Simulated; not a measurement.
# V_N in AlN (F-43m), charge +2

One charge state (+2) of a vacancy in AlN (F-43m), run in a cell of 54 host atoms with 1 N taken out.

Program: an electronic-structure code. Level of theory: plane-wave PAW DFT, r2SCAN; relaxation and single points of a defect supercell at fixed charge in a uniform background. Results are calculated unless marked as measured.

## Step 1: Set-up

The cell holds 53 atoms: 27 Al and 26 N. Cell: a = 9.270 Å, b = 9.270 Å, c = 9.270 Å, α = 60.0°, β = 60.0°, γ = 60.0°. It derives from AlN (space group F-43m). Nearest the centre at fractional (0.417, 0.417, 0.417): Al27 at 1.89 Å, Al44 at 1.89 Å, Al28 at 1.89 Å, Al32 at 1.89 Å, N16 at 3.09 Å, N26 at 3.09 Å, N45 at 3.09 Å, N12 at 3.09 Å. The cell carries charge +2.

As a file:

```xyz
53
Lattice="0.0000 6.5546 6.5546 6.5546 0.0000 6.5546 6.5546 6.5546 0.0000" Properties=species:S:1:pos:R:3 pbc="T T T"
Al    0.0000    0.0000    0.0000
N     1.0924    1.0924    1.0924
Al    2.1849    2.1849    0.0000
N     3.2773    3.2773    1.0924
Al    4.3698    4.3698    0.0000
N     5.4622    5.4622    1.0924
Al    2.1849    0.0000    2.1849
N     3.2773    1.0924    3.2773
Al    4.3698    2.1849    2.1849
N     5.4622    3.2773    3.2773
Al    6.5546    4.3698    2.1849
N     7.6471    5.4622    3.2773
Al    4.3698    0.0000    4.3698
N     5.4622    1.0924    5.4622
Al    6.5546    2.1849    4.3698
N     7.6471    3.2773    5.4622
Al    8.7395    4.3698    4.3698
N     9.8320    5.4622    5.4622
Al    0.0000    2.1849    2.1849
N     1.0924    3.2773    3.2773
Al    2.1849    4.3698    2.1849
N     3.2773    5.4622    3.2773
Al    4.3698    6.5546    2.1849
N     5.4622    7.6471    3.2773
Al    2.1849    2.1849    4.3698
N     3.2773    3.2773    5.4622
Al    4.3698    4.3698    4.3698
Al    6.5546    6.5546    4.3698
N     7.6471    7.6471    5.4622
Al    4.3698    2.1849    6.5546
N     5.4622    3.2773    7.6471
Al    6.5546    4.3698    6.5546
N     7.6471    5.4622    7.6471
Al    8.7395    6.5546    6.5546
N     9.8320    7.6471    7.6471
Al    0.0000    4.3698    4.3698
N     1.0924    5.4622    5.4622
Al    2.1849    6.5546    4.3698
N     3.2773    7.6471    5.4622
Al    4.3698    8.7395    4.3698
N     5.4622    9.8320    5.4622
Al    2.1849    4.3698    6.5546
N     3.2773    5.4622    7.6471
Al    4.3698    6.5546    6.5546
N     5.4622    7.6471    7.6471
Al    6.5546    8.7395    6.5546
N     7.6471    9.8320    7.6471
Al    4.3698    4.3698    8.7395
N     5.4622    5.4622    9.8320
Al    6.5546    6.5546    8.7395
N     7.6471    7.6471    9.8320
Al    8.7395    8.7395    8.7395
N     9.8320    9.8320    9.8320
```

The host's dielectric constants go in as inputs: 4.64 for the electrons alone, 8.52 with the ions, computed on the host (DFPT, PBEsol, on the r2SCAN cell), and a cell off the functional's own equilibrium shifts the ionic part.

The cell's shortest repeat is 9.3 Å.

The run is spin-polarised, with the moment locked to 1 μB.

## Step 2: Geometry, r2SCAN

Each atom starts 0.05 Å or so off its site in a random direction: a symmetric start keeps its symmetry, and would miss off-centre moves and Jahn–Teller distortions. Forces are taken at one point at (¼, ¼, ¼). The cell holds 2 electrons fewer than the neutral one, with a uniform background that keeps it neutral on the whole. The electron count is odd, so at least one spin is unpaired; this run locks the moment at 1 μB.

qp2_M1.relax/input.yaml

```yaml
crystal:
  lattice:
    - [0.0, 2.18487925, 2.18487925]
    - [2.18487925, 0.0, 2.18487925]
    - [2.18487925, 2.18487925, 0.0]
  atoms:
    - { symbol: Al, position: [0.0, 0.0, 0.0] }
    - { symbol: "N", position: [0.25, 0.25, 0.25] }
  supercell: [3, 3, 3]
  defects: [{ vacancy: 27 }]
total_charge: 2
basis:
  ecutwfc: 500
  xc_grid: 2
hamiltonian:
  xc: r2scan
kpoints:
  mp_grid: { grid: [1, 1, 1], shift: [0.25, 0.25, 0.25] }
magnetization:
  spin_polarized: true
  initial_magnetization: 1
  spin_locking: { lock_magnetization: hard }
scf:
  occupations: { method: fixed }
  max_iter: 60
output:
  forces: true
  charged_corrections: { epsilon: 4.64, static_epsilon: 8.52 }
relax:
  f_tol: 0.02
  max_steps: 80
  random_displacement: { amplitude: 0.05, seed: 1738 }
checkpoint:
  write: "../qp2_M1.relax.run"
  compress: false
  write_wavefunctions: true
  write_every: 100000
```

On the command line:

```
$ dft run input.yaml --threads 4 --pin off --max-ram 7536MiB --backend cpu --events-out ev --progress --plain --runs-dir out
```

Numbers of over 12 decimals in the logs are rounded to 6 here.

Output:

```text
[... repeated set-up lines and file paths are left out, and long positions are rounded to six places ...]
Warning: This run holds its total moment fixed (magnetization.spin_locking.lock_magnetization: hard) and mixes its density by anderson or broyden (scf.mixing.algorithm, typed or taken by auto). [...]
Engine: dft, aarch64-unknown-linux-gnu
Pseudopotentials: kind: paw
Pseudopotential: Al, paw, valence charge 3, recommended cutoff 500 eV (meta_gga), Al.paw
Pseudopotential: N, paw, valence charge 5, recommended cutoff 500 eV (meta_gga), N.paw
Functional definition: r2SCAN
  parameter k0 = 0.174
  parameter k1 = 0.065
  parameter a1 = 4.9479
  exchange = r2scan_x(k0 = k0, k1 = k1, a1 = a1)
  correlation = r2scan_c
Crystal: 53 atoms, lattice volume = 563.217 Å³
Basis set: ecut = 500 eV, 14331 PW (Γ), exchange–correlation on 144×144×144 points (8 copies of the dense FFT grid, shifted against one another)
Bands: 158, of which v1, the nominal top of the filled ones, is band 105 counted from 1 (104 counted from 0)
Symmetry: 1 space group operations
k-points: 1
Non-local potential: Al, projectors of the file, l = 0: 2, l = 1: 2, l = 2: 1
Non-local potential: N, projectors of the file, l = 0: 2, l = 1: 2, l = 2: 1
PAW form: soft (Blöchl's): semilocal exchange-correlation on the pseudo side does not see the compensation charge
PAW frozen core: Al, regenerated for the run's functional (the file was generated under x = pbe(κ = 0.804, μ = 0.219515), c = pbe(β = 0.066725))
PAW frozen core: N, regenerated for the run's functional (the file was generated under x = pbe(κ = 0.804, μ = 0.219515), c = pbe(β = 0.066725))
PAW one-centre angular grid: Al, 302 points (default); XC on 160 Gauss nodes
PAW one-centre angular grid: N, 302 points (default); XC on 160 Gauss nodes
Initial density: superposition of atomic densities (chi_scale 0.1, normalization cell, long waves kept (reshape's long-wave potential 0.17 eV rms))
Starting moments: Σ|m| = 1 μB on 53 of 53 sites
Initial wavefunctions: pseudopotential atomic-orbital guess
Functional: x = r2scan, c = r2scan; τ floored in thin density (d = 2e-4 eV/Å³)
SCF iter   1: F=—  HF=-24725.791408 eV  |F-HF|=—  |Δ(HF+E_count)|=         —  Δρ=7.31e-2 (↑7.18e-2 ↓7.31e-2)  dr2=1.53e2  dr2_τ=4.12e0  dr2_m=6.05e-2  M=1.000 μB ∫|m|=1.009 μB  β_m=1.20  ethr=3.10e-3  ⟨swp⟩=5.0  Hψ=1026  notcnv=0  defer=98
preconditioner: auto → Resta (q_TF=auto, 2.313 Å⁻¹)  ε∞=3.2  [insulator: Δε(μ)=2.286 eV  Ē_g=15.120 eV  n_scr=112 (ndim 8)  ℏωp=22.6 eV  f_vac=0.000  ε∞_Penn≈3.2]
spin=Collinear: Resta preconditioning applied to the charge; magnetization (m = ρ↑ − ρ↓) channel mixes plain (no charge-response kernel on spin).
SCF iter   2: F=—  HF=-24694.978272 eV  |F-HF|=—  |Δ(HF+E_count)|=    3.08e1  Δρ=3.63e-2 (↑3.63e-2 ↓3.59e-2)  dr2=3.96e1  dr2_τ=3.78e-1  dr2_m=1.50e-3  M=1.000 μB ∫|m|=1.067 μB  β_m=1.20  ethr=3.10e-3  ⟨swp⟩=3.0  Hψ=559  notcnv=0  defer=102  κ⁻¹=1.0e0(r=1)
SCF iter   3: F=—  HF=-24689.589391 eV  |F-HF|=—  |Δ(HF+E_count)|=    5.39e0  Δρ=1.80e-2 (↑1.80e-2 ↓1.80e-2)  dr2=4.48e0  dr2_τ=5.02e-2  dr2_m=2.69e-3  M=1.000 μB ∫|m|=1.098 μB  β_m=1.20  ethr=3.10e-3  ⟨swp⟩=3.0  Hψ=505  notcnv=0  defer=100  κ⁻¹=6.1e-2(r=2)
SCF iter   4: F=—  HF=-24690.220496 eV  |F-HF|=—  |Δ(HF+E_count)|=   6.31e-1  Δρ=1.47e-2 (↑1.22e-2 ↓1.47e-2)  dr2=2.87e0  dr2_τ=3.36e-2  dr2_m=8.69e-2  M=1.000 μB ∫|m|=1.225 μB  β_m=1.20  ethr=2.14e-3  ⟨swp⟩=2.0  Hψ=339  notcnv=0  defer=102  κ⁻¹=2.1e-2(r=3)
SCF iter   5: F=—  HF=-24690.472197 eV  |F-HF|=—  |Δ(HF+E_count)|=   2.52e-1  Δρ=1.07e-2 (↑9.78e-3 ↓1.07e-2)  dr2=1.84e0  dr2_τ=1.71e-2  dr2_m=1.04e-2  M=1.000 μB ∫|m|=1.196 μB  β_m=1.20  ethr=1.37e-3  ⟨swp⟩=2.0  Hψ=302  notcnv=0  defer=102  κ⁻¹=2.2e-3(r=4)
SCF iter   6: F=—  HF=-24690.483545 eV  |F-HF|=—  |Δ(HF+E_count)|=   1.13e-2  Δρ=3.53e-3 (↑3.14e-3 ↓3.53e-3)  dr2=2.13e-1  dr2_τ=2.15e-3  dr2_m=6.38e-3  M=1.000 μB ∫|m|=1.250 μB  β_m=1.20  ethr=8.78e-4  ⟨swp⟩=3.0  Hψ=441  notcnv=0  defer=102  κ⁻¹=5.0e-4(r=5)
SCF iter   7: F=—  HF=-24690.505487 eV  |F-HF|=—  |Δ(HF+E_count)|=   2.19e-2  Δρ=1.81e-3 (↑1.61e-3 ↓1.81e-3)  dr2=5.31e-2  dr2_τ=7.01e-4  dr2_m=3.02e-3  M=1.000 μB ∫|m|=1.192 μB  β_m=1.20  ethr=1.02e-4  ⟨swp⟩=2.0  Hψ=449  notcnv=0  defer=103  κ⁻¹=4.5e-4(r=6)
SCF iter   8: F=—  HF=-24690.509813 eV  |F-HF|=—  |Δ(HF+E_count)|=   4.33e-3  Δρ=1.00e-3 (↑9.67e-4 ↓1.00e-3)  dr2=2.14e-2  dr2_τ=1.64e-4  dr2_m=3.89e-4  M=1.000 μB ∫|m|=1.174 μB  β_m=1.20  ethr=2.54e-5  ⟨swp⟩=2.5  Hψ=389  notcnv=0  defer=103  κ⁻¹=1.2e-4(r=7)
SCF iter   9: F=—  HF=-24690.510647 eV  |F-HF|=—  |Δ(HF+E_count)|=   8.35e-4  Δρ=8.73e-4 (↑4.67e-4 ↓8.73e-4)  dr2=9.67e-3  dr2_τ=1.85e-4  dr2_m=9.71e-4  M=1.000 μB ∫|m|=1.170 μB  β_m=1.20  ethr=1.03e-5  ⟨swp⟩=2.5  Hψ=409  notcnv=0  defer=103  κ⁻¹=5.1e-5(r=8)
SCF iter  10: F=—  HF=-24690.510336 eV  |F-HF|=—  |Δ(HF+E_count)|=   3.11e-4  Δρ=4.57e-4 (↑3.05e-4 ↓4.57e-4)  dr2=3.18e-3  dr2_τ=2.88e-5  dr2_m=1.76e-4  M=1.000 μB ∫|m|=1.169 μB  β_m=1.20  ethr=4.63e-6  ⟨swp⟩=2.5  Hψ=418  notcnv=0  defer=103  κ⁻¹=3.2e-5(r=8)
SCF iter  11: F=—  HF=-24690.510659 eV  |F-HF|=—  |Δ(HF+E_count)|=   3.23e-4  Δρ=4.95e-4 (↑1.30e-4 ↓4.95e-4)  dr2=2.58e-3  dr2_τ=3.80e-5  dr2_m=2.76e-4  M=1.000 μB ∫|m|=1.170 μB  β_m=1.20  ethr=1.52e-6  ⟨swp⟩=2.0  Hψ=394  notcnv=0  defer=103  κ⁻¹=8.7e-5(r=8)
SCF iter  12: F=—  HF=-24690.510593 eV  |F-HF|=—  |Δ(HF+E_count)|=   6.66e-5  Δρ=2.29e-4 (↑1.22e-4 ↓2.29e-4)  dr2=6.07e-4  dr2_τ=5.00e-6  dr2_m=3.01e-5  M=1.000 μB ∫|m|=1.170 μB  β_m=1.20  ethr=1.23e-6  ⟨swp⟩=2.0  Hψ=320  notcnv=0  defer=103  κ⁻¹=4.9e-5(r=8)
SCF iter  13: F=—  HF=-24690.510619 eV  |F-HF|=—  |Δ(HF+E_count)|=   2.63e-5  Δρ=7.45e-5 (↑7.18e-5 ↓7.45e-5)  dr2=7.45e-5  dr2_τ=1.30e-6  dr2_m=5.72e-6  M=1.000 μB ∫|m|=1.172 μB  β_m=1.20  ethr=2.90e-7  ⟨swp⟩=2.0  Hψ=379  notcnv=0  defer=103  κ⁻¹=1.7e-5(r=8)
SCF iter  14: F=—  HF=-24690.510637 eV  |F-HF|=—  |Δ(HF+E_count)|=   1.83e-5  Δρ=4.30e-5 (↑4.30e-5 ↓3.42e-5)  dr2=2.21e-5  dr2_τ=2.36e-7  dr2_m=1.00e-6  M=1.000 μB ∫|m|=1.171 μB  β_m=1.20  ethr=3.57e-8  ⟨swp⟩=2.0  Hψ=386  notcnv=0  defer=103  κ⁻¹=1.3e-4(r=8)
SCF iter  15: F=—  HF=-24690.510646 eV  |F-HF|=—  |Δ(HF+E_count)|=   9.10e-6  Δρ=2.28e-5 (↑1.56e-5 ↓2.28e-5)  dr2=6.22e-6  dr2_τ=1.03e-7  dr2_m=4.82e-7  M=1.000 μB ∫|m|=1.171 μB  β_m=1.20  ethr=4.78e-9  ⟨swp⟩=3.0  Hψ=742  notcnv=0  κ⁻¹=8.4e-5(r=8)
SCF iter  16: F=—  HF=-24690.510647 eV  |F-HF|=—  |Δ(HF+E_count)|=   9.23e-7  Δρ=1.32e-5 (↑1.22e-5 ↓1.32e-5)  dr2=2.62e-6  dr2_τ=2.93e-8  dr2_m=2.21e-8  M=1.000 μB ∫|m|=1.171 μB  β_m=1.20  ethr=2.98e-9  ⟨swp⟩=3.0  Hψ=615  notcnv=0  κ⁻¹=2.4e-5(r=8)
[...]
SCF iter   1: F=—  HF=-24692.851987 eV  |F-HF|=—  |Δ(HF+E_count)|=         —  Δρ=2.27e-4 (↑2.20e-4 ↓2.27e-4)  dr2=1.23e-3  dr2_τ=8.38e-4  dr2_m=1.58e-6  M=1.000 μB ∫|m|=1.086 μB  β_m=1.20  ethr=5.32e-6  ⟨swp⟩=5.0  Hψ=631  notcnv=0  defer=103
SCF iter   2: F=—  HF=-24692.851760 eV  |F-HF|=—  |Δ(HF+E_count)|=   2.28e-4  Δρ=1.62e-4 (↑1.61e-4 ↓1.62e-4)  dr2=6.49e-4  dr2_τ=1.11e-6  dr2_m=1.26e-7  M=1.000 μB ∫|m|=1.086 μB  β_m=1.20  ethr=5.86e-7  ⟨swp⟩=1.5  Hψ=333  notcnv=0  defer=102  κ⁻¹=1.0e0(r=1)
SCF iter   3: F=—  HF=-24692.851573 eV  |F-HF|=—  |Δ(HF+E_count)|=   1.86e-4  Δρ=6.14e-5 (↑6.12e-5 ↓6.14e-5)  dr2=8.79e-5  dr2_τ=4.31e-7  dr2_m=3.93e-8  M=1.000 μB ∫|m|=1.086 μB  β_m=1.20  ethr=3.10e-7  ⟨swp⟩=3.0  Hψ=430  notcnv=0  defer=94  κ⁻¹=2.4e-1(r=2)
SCF iter   4: F=—  HF=-24692.851315 eV  |F-HF|=—  |Δ(HF+E_count)|=   2.59e-4  Δρ=2.88e-5 (↑2.84e-5 ↓2.88e-5)  dr2=1.01e-5  dr2_τ=9.74e-8  dr2_m=1.50e-8  M=1.000 μB ∫|m|=1.086 μB  β_m=1.20  ethr=4.21e-8  ⟨swp⟩=2.0  Hψ=397  notcnv=0  defer=94  κ⁻¹=2.0e-3(r=3)
SCF iter   5: F=—  HF=-24692.851317 eV  |F-HF|=—  |Δ(HF+E_count)|=   2.41e-6  Δρ=1.08e-5 (↑1.08e-5 ↓1.07e-5)  dr2=1.36e-6  dr2_τ=1.85e-8  dr2_m=9.17e-9  M=1.000 μB ∫|m|=1.086 μB  β_m=1.20  ethr=4.83e-9  ⟨swp⟩=2.0  Hψ=357  notcnv=0  defer=94  κ⁻¹=3.5e-4(r=4)
SCF iter   6: F=—  HF=-24692.851318 eV  |F-HF|=—  |Δ(HF+E_count)|=   4.57e-7  Δρ=2.78e-6 (↑2.72e-6 ↓2.78e-6)  dr2=1.11e-7  dr2_τ=1.14e-9  dr2_m=3.69e-9  M=1.000 μB ∫|m|=1.086 μB  β_m=1.20  ethr=6.49e-10  ⟨swp⟩=2.0  Hψ=357  notcnv=0  defer=94  κ⁻¹=7.9e-5(r=5)
SCF iter   7: F=-24692.851318 eV  HF=-24692.851318 eV  |F-HF|=2.59e-8  |Δ(HF+E_count)|=   8.70e-8  Δρ=1.46e-6 (↑1.46e-6 ↓1.43e-6)  dr2=2.88e-8  dr2_τ=3.93e-10  dr2_m=1.52e-10  M=1.000 μB ∫|m|=1.086 μB  ethr=4.78e-11  ⟨swp⟩=3.0  Hψ=690  notcnv=0
SCF 9 converged in 7 iterations: F = -24692.851318 eV  dr2 = 2.88e-8
relax step   9: F+E_penalty+E_count = -24692.85131780 eV  Δ(F+E_penalty+E_count) = -5.656e-4 eV  max|allowed force component| = 5.318e-3 eV/Å  Δτ_max = 0.0031 Å  (7 SCF iters, accepted)
NSCF: frozen V_eff on 1 k-points
the band table was solved once a step of the walk had ended and its energy, with any forces and stress, was formed, with the checks that follow a solve (1901 applications of the Hamiltonian). They found nothing against the state; [...]
iter 1 solved again at ethr=1.38e-11 eV; its pass at ethr=3.10e-3 eV (dr2=2.89e-8 eV) is discarded
SCF iter   1: F=—  HF=-24692.851318 eV  |F-HF|=—  |Δ(HF+E_count)|=         —  Δρ=1.46e-6 (↑1.46e-6 ↓1.43e-6)  dr2=2.88e-8  dr2_τ=3.94e-10  dr2_m=1.51e-10  M=1.000 μB ∫|m|=1.086 μB  β_m=1.20  ethr=1.38e-11  ⟨swp⟩=1.0  Hψ=880  notcnv=0
SCF iter   2: F=-24692.851318 eV  HF=-24692.851318 eV  |F-HF|=1.55e-8  |Δ(HF+E_count)|=   1.37e-8  Δρ=1.08e-6 (↑1.08e-6 ↓1.08e-6)  dr2=1.68e-8  dr2_τ=1.99e-10  dr2_m=4.63e-12  M=1.000 μB ∫|m|=1.086 μB  ethr=1.38e-11  ⟨swp⟩=2.0  Hψ=533  notcnv=0
SCF 10 converged in 2 iterations: F = -24692.851318 eV  dr2 = 1.68e-8
NSCF: frozen V_eff on 1 k-points
the band table was solved once a step of the walk had ended and its energy, with any forces and stress, was formed, with the checks that follow a solve (1278 applications of the Hamiltonian). They found nothing against the state; [...]
SCF converged after 2 iterations
Stability not checked: this state was not tested for a lower state beside it, because the mixer in use, unlike msr1, does not test its closes by its own steps (another_mixer; see scf.mixing.algorithm and scf.lower_state_search)
Magnetization: 1.0000 μB (105.0000 up, 104.0000 down)
Absolute magnetization: 1.0910 μB (∫|ρ↑−ρ↓|, with the PAW one-centre terms)
Spin contamination: 0.0041 ħ² per cell (⟨S²⟩ above its minimum at these occupations)
Per-site moments (μB) at R_I (Å): [(1.1036566247426597e-5, 0.778931), (0.00131861, 0.777684), (0.0023291, 0.777791), [... 50 left out ...]
Free energy (F): -24692.851318 eV
Harris-Foulkes:  -24692.851318 eV  (|F-HF|=1.55e-8)
Internal energy: -24692.851318 eV  (E = F + TS)
E sigma→0 (E₀):  -24692.851318 eV
Fermi energy:    6.827513 (↑ 6.827513, ↓ 6.583532) eV
--- Per-component energies (eV) ---
  E_band       = 279.544256
  E_kinetic    = 4177.790323
  E_local      = -6159.844278  (includes V_loc(G=0)·N_el)
  E_nonlocal   = 1416.777446
  E_hartree    = 2197.336994
  E_xc         = -2587.699065
  E_vxc        = -3102.041114  (∫ρ·V_xc dr)
  E_paw        = -16136.341666  (= ΣΔE_a)
  E_vpaw       = -614.075322  (= ΣTr[D̂ρ^β])
  E_aug_tail   = 0.000424  (compensation charges beyond the density's cutoff)
  E_vtau       = 166.263111  (kinetic-family band-sum trace: ∫τ·v_τ [+ j·A + Jᵃ·Aᵃ] dr)
  E_ewald      = -7598.479900
  E_core_change = -2.391597  (= ΣΔE_core)
  E_smearing   = -0.000000  (= −TS)
  E_closure    = 0.000000  (closes the sum)
  E_deformation_potential = 34.007134  (in the stress; not in F)
  Σ components = -24692.851318   (vs F -24692.851318, Δ=0.00e0)
--- Forces (eV/Å), atoms counted from 1 ---
  atom   1  Al     0.00096944     0.00476540    -0.00023134
  atom   2  N     -0.00144373    -0.00023327    -0.00252973
  [... 13 atoms left out ...]
  atom  16  N     -0.00198312    -0.00047479     0.00106960
  [... 7 atoms left out ...]
  atom  24  N     -0.00256734     0.00268395    -0.00430530
  [... 1 atom left out ...]
  atom  26  N      0.00064553     0.00132547    -0.00193684
  atom  27  Al     0.00093702     0.00119575    -0.00039689
  atom  28  Al     0.00198389     0.00211354     0.00233399
  atom  29  N     -0.00091335    -0.00322441    -0.00114122
  [... 1 atom left out ...]
  atom  31  N      0.00146736     0.00135598    -0.00456755
  atom  32  Al    -0.00252804     0.00321397    -0.00242056
  atom  33  N      0.00149741    -0.00035827     0.00333113
  [... 10 atoms left out ...]
  atom  44  Al     0.00087110     0.00008594    -0.00025678
  [... 9 atoms left out ...]
  max |Σ_I F_I| component: 1.02e-1 eV/Å
--- Charged-cell corrections in eV (Makov–Payne, q = +2.000 e, ε = 8.520) ---
  F (periodic)     = -24692.851318  (uncorrected; the corrections below are reported, never added to it)
  E_corr1          = +1.182197  (monopole, q²α_M/2εL)
  F Makov-Payne    = -24691.669121  (F + E_corr1; no measured alignment; for a localised charge, not one spread in a band: unchecked)
  no potential alignment in this run, which stands beside a crystal: run the host's input off dft write-host-input, and read the two finished runs by dft place-levels (neither reads a slab, a wire or a sheet, whose cell leaves a vacuum)
--- Band table (eV) ---
  k-point 0 ↑: bands = ["-9.0133", "-8.3131", "-7.9860", "-7.9858", [... 150 left out ...] "17.7729", "17.7734", "18.2042", "18.2511"]
  k-point 0 ↓: bands = ["-8.9957", "-8.2927", "-7.9622", "-7.9620", [... 150 left out ...] "17.7707", "17.7712", "18.2437", "18.2871"]
--- Relaxed structure (9 steps of the walk, 7 accepted, 0 SCFs on fresh bases) ---
  F+E_penalty+E_count = -24692.85131780 eV   max|allowed force component| = 5.318e-3 eV/Å
  atoms:
    - { symbol: Al, position: [-1.2147240416931701e-5, -0.000999, 0.000132] }
    - { symbol: N, position: [0.084010, 0.082957, 0.084141] }
    [... 13 atoms left out ...]
    - { symbol: N, position: [0.083344, 0.748528, 0.418148] }
    [... 7 atoms left out ...]
    - { symbol: N, position: [0.417982, 0.082475, 0.749601] }
    [... 1 atom left out ...]
    - { symbol: N, position: [0.417843, 0.416859, 0.083786] }
    - { symbol: Al, position: [0.323921, 0.322972, 0.324041] }
    - { symbol: Al, position: [0.324254, 0.323353, 0.695552] }
    - { symbol: N, position: [0.417933, 0.416960, 0.749768] }
    [... 1 atom left out ...]
    - { symbol: N, position: [0.418019, 0.748546, 0.083438] }
    - { symbol: Al, position: [0.324234, 0.694582, 0.324336] }
    - { symbol: N, position: [0.417915, 0.748629, 0.418055] }
    [... 10 atoms left out ...]
    - { symbol: Al, position: [0.695471, 0.323328, 0.324368] }
    [... 9 atoms left out ...]
```

Run time: 3.1 min. Hardware: 4 threads of Arm Neoverse V1, shared host; peak memory 1.8 GiB.

The steps of the relaxation:

| step | energy less that of the first step (eV) | largest force component (eV/Å) |
| --- | --- | --- |
| 1 | 0.0000 | 1.6877 |
| 2 | -1.2855 | 1.8834 |
| 3 | -1.8276 | 1.2336 |
| 4 | -1.8263 | 0.9146 |
| 5 | -2.2989 | 0.3709 |
| 6 | -2.3388 | 0.0840 |
| 7 | -2.3401 | 0.0433 |
| 8 | -2.3375 | 0.0735 |
| 9 | -2.3407 | 0.0053 |

Relaxation steps 4, 8 were tried and not accepted.

The atoms that moved most (Å, from the sites as typed, ahead of the random displacement, the mean shift of all atoms taken out):

| atom | dx | dy | dz | length |
| --- | --- | --- | --- | --- |
| Al27 | -0.129 | -0.129 | -0.129 | 0.224 |
| Al32 | 0.124 | -0.125 | 0.124 | 0.215 |
| Al44 | -0.125 | 0.123 | 0.124 | 0.215 |
| Al28 | 0.123 | 0.123 | -0.125 | 0.214 |
| Al42 | -0.021 | 0.000 | -0.003 | 0.022 |
| Al30 | 0.000 | -0.021 | -0.003 | 0.021 |
| Al11 | -0.003 | 0.000 | -0.021 | 0.021 |
| Al15 | -0.003 | -0.021 | 0.000 | 0.021 |

The largest force component ends at 0.0053 eV/Å, within the tolerance of 0.02 eV/Å. The energy fell by 2.34 eV, counted from the randomly displaced start.

The atoms nearest to the centre after the run:

| atom | distance (Å) |
| --- | --- |
| Al32 | 2.103 |
| Al44 | 2.110 |
| Al28 | 2.111 |
| Al27 | 2.112 |
| N26 | 3.079 |
| N10 | 3.080 |
| N31 | 3.083 |
| N16 | 3.083 |
| N22 | 3.084 |
| N43 | 3.087 |
| N12 | 3.088 |
| N33 | 3.089 |
| N39 | 3.092 |
| N24 | 3.092 |
| N45 | 3.094 |
| N29 | 3.095 |

(Continued in part 2 of 2.)

[Logs are printed without paths, hosts, clocks, repeated set-up lines and the standing remarks that a program may print on its own settings, such as how far it seeks lower states.]

[Hosts, paths, dates, database ids (printed as entryN), source tags and the programs' standing remarks are cut or masked in the printed files.]

[A defect's name tells the site on which it was built; relaxed atoms can leave that site.]

[For some hosts the program warned that the k-mesh of the response run may be too coarse for force constants and the static dielectric constant; such warnings are not shown here.]
